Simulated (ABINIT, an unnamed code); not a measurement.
# A GW run on RbCaH3 (Pm-3m) in ABINIT, with inputs changed, part 2 of 2

A base run on RbCaH3 (Pm-3m), then changed inputs.

ABINIT 10.8.3.22 (patched build); LDA and many-body steps on it, plane waves. Known limits of the many-body steps: not at the basis limit; no spin-orbit coupling; coarse k mesh.

So far. Step 2 (Screening, 2×2×2 mesh, 73 bands, screening to 114.3 eV): Local fields lower ε∞ by 11 %. On a Γ-centred mesh this coarse the value itself is usually too large, while a short band sum pulls it down. Step 3 (Base): The gap on the mesh goes from 2.93 eV to 5.38 eV, a correction of +2.45 eV.

### Step 5. Screening cutoff above the file's

Level of this step: G0W0 on LDA, plane waves, norm-conserving pseudopotentials (ABINIT).

File run.abi:

```
acell 3*1.0 Angstrom
rprim 
  4.547000000000 0.000000000000 0.000000000000
  0.000000000000 4.547000000000 0.000000000000
  0.000000000000 0.000000000000 4.547000000000
ntypat 3
znucl 37 20 1
natom 5
typat 1 2 3 3 3
xred 
  0.000000000000 0.000000000000 0.000000000000
  0.500000000000 0.500000000000 0.500000000000
  0.000000000000 0.500000000000 0.500000000000
  0.500000000000 0.000000000000 0.500000000000
  0.500000000000 0.500000000000 0.000000000000
pp_dirpath "pseudos"
pseudos "Rb.upf, Ca.upf, H.upf"
ecut 31
ngkpt 2 2 2
nshiftk 1
shiftk 0 0 0
kptopt 1
chksymbreak 0
istwfk *1
occopt 1
irdwfk 1
optdriver 4
nband 73
gwcalctyp 0
ecutsigx 31
symsigma 1
nkptgw 2
kptgw 
  0.5000000000 0.5000000000 0.0000000000
  0.0000000000 0.0000000000 0.0000000000
bdgw 
  10 14
  10 14
ecuteps 16.8
irdscr 1
ppmodel 1
indata_prefix "in"
outdata_prefix "out"
tmpdata_prefix "tmp"
```

Started as:

```console
abinit run.abi > log
```

The log of the run:

```text
.Version 10.8.3.22 of ABINIT. v10.8.2 released Aug 2026.

 Symmetries : space group Pm -3 m (#221); Bravais cP (primitive cubic)
[... echo of the input left out ...]
== DATASET  1 ==================================================================
-   mpi_nproc: 1, omp_nthreads: -1 (-1 if OMP is not activated)

--- !DatasetInfo
iteration_state: {dtset: 1, }
dimensions: {natom: 5, nkpt: 4, mband: 73, nsppol: 1, nspinor: 1, nspden: 1, mpw: 5248, }
cutoff_energies: {ecut:  31.0, pawecutdg:  -1.0, }
electrons: {nelect:   2.20000000E+01, charge:   0.00000000E+00, occopt:   1.00000000E+00, tsmear:   1.00000000E-02, }

 SIGMA: Calculation of the GW corrections

 Based on a program developped by R.W. Godby, V. Olevano, G. Onida, and L. Reining.
 Incorporated in ABINIT by V. Olevano, G.-M. Rignanese, and M. Torrent.
.Using double precision arithmetic ; gwpc =  8

[... cell and pseudopotentials left out ...]
--------------------------------------------------------------------------------

 ==== K-mesh for the wavefunctions ====
 Number of points in the irreducible wedge :     4
[... list of points left out ...]
 Together with 48 symmetry operations and time-reversal symmetry
 yields     8 points in the full Brillouin Zone.

 ==== Q-mesh for screening function ====
 Number of points in the irreducible wedge :     4
[... list of points left out ...]
 Together with 48 symmetry operations and time-reversal symmetry
 yields     8 points in the full Brillouin Zone.

 vcoul_init : cutoff-mode = AUXILIARY_FUNCTION
 q-points for optical limit:   1
     1)      0.000010    0.000020    0.000030
 setmesh: FFT mesh size selected  =    45x   45x   45
          total number of points  =        91125

 Number of electrons calculated from density =   22.0000; Expected =   22.0000
[...]
number of omega for Sigma on real axis              0
 max omega for Sigma on real axis  [eV]           0.00
 zcut for avoiding poles [eV]                     0.10

 EPSILON^-1 parameters (SCR file):
 dimension of the eps^-1 matrix on file            251
 dimension of the eps^-1 matrix used               251
 number of plane-waves for wavefunctions          5185
 number of bands                                    73
 number of q-points in IBZ                           4
 number of frequencies                               2
 number of real frequencies                          1
 number of imag frequencies                          1

 matrix elements of self-energy operator (all in [eV])

 Perturbative Calculation

--- !SelfEnergy_ee
iteration_state: {dtset: 1, }
kpoint     : [   0.500,    0.500,    0.000, ]
spin       : 1
KS_gap     :    2.932
QP_gap     :    5.383
Delta_QP_KS:    2.451
data: !SigmaeeData |
     Band     E0 <VxcDFT>   SigX SigC(E0)      Z dSigC/dE  Sig(E)    E-E0       E
       10  -0.178 -10.559 -14.030   2.094   0.778  -0.285 -11.630  -1.071  -1.249
       11  -0.178 -10.559 -14.030   2.094   0.778  -0.285 -11.630  -1.071  -1.249
       12   2.754  -8.603  -3.729  -3.195   0.822  -0.217  -7.223   1.380   4.134
[...]
--- !SelfEnergy_ee
iteration_state: {dtset: 1, }
kpoint     : [   0.000,    0.000,    0.000, ]
spin       : 1
KS_gap     :    6.262
QP_gap     :    9.605
Delta_QP_KS:    3.343
data: !SigmaeeData |
     Band     E0 <VxcDFT>   SigX SigC(E0)      Z dSigC/dE  Sig(E)    E-E0       E
[...]
13   5.719 -13.158  -5.920  -4.019   0.781  -0.280 -10.644   2.514   8.233
       14   5.719 -13.158  -5.920  -4.019   0.781  -0.280 -10.644   2.514   8.233

== END DATASET(S) ==============================================================
================================================================================

 -outvars: echo values of variables after computation  --------
           etotal      0.0000000000E+00
            nband          73
             nkpt           4
          spgroup         221
 [... the other variables as echoed above ...]

 Calculation completed.
```

The run ended normally, though the input holds a fault or crude settings.

The fault put into this input: screening cutoff above the file's. It printed a gap of 5.38 eV, the value of the sound run: the program fell back on what its files hold, so an unchanged gap is no proof of convergence.

### Step 6. The runs together

| run | mesh | bands | screening cutoff (eV) | DFT gap (eV) | gap on the mesh (eV) | direct (eV) | ε∞ used |
| --- | --- | --- | --- | --- | --- | --- | --- |
| base | 2×2×2 | 73 | 114.3 | 2.932 | 5.383 | 5.383 | 3.80 |
| scissors in G | 2×2×2 | 73 | 114.3 | 2.932 | 5.446 | 5.446 | 3.80 |

### Step 7. Summary of results

| Property | Result |
| --- | --- |
| base | 5.383 eV |
| scissors in G | 5.446 eV |
| known limits | not at the basis limit; no spin-orbit coupling; coarse k mesh |

What this shows: Scissors in G: +0.063 eV against base (keys changed: mbpt_sciss). Bands and cutoff are finite, so the gap is not at the basis limit. The miss can reach some tenths of an eV and take either sign; the mesh is an error of its own. In the G0W0 runs levels were corrected at 2 k points alone, so a gap called «on the mesh» is the least over those, and an edge elsewhere would be missed. The 2×2×2 mesh is coarse for this cell, which bears on the long-range parts of exchange and screening. This is the ideal cubic cell; many perovskites, halides above all, are cubic only on average, and local tilts or off-centring can widen the gap. The many-body steps are scalar-relativistic: spin-orbit coupling is not in them.

[Paths, hosts, dates, memory and timing lines, banners, echoed tables and standing remarks are left out of the program output.]

[Logs are printed without paths, hosts, clocks, repeated set-up lines and the standing remarks that a program may print on its own settings, such as how far it seeks lower states.]

[Runs of the session that timed out or met a known fault of the program may be left out.]

[Hosts, paths, dates, database ids (printed as entryN), source tags and the programs' standing remarks are cut or masked in the printed files.]

[G0W0 gaps are taken among the corrected bands and points alone; a level outside them can change the order at an edge.]

[Where the unnamed code stands beside ABINIT at settings called matched, ABINIT's density can come from a denser mesh and the files from another edition; pairs whose starting gaps differed by over 0.03 eV were left out, so agreement reads better than it is.]
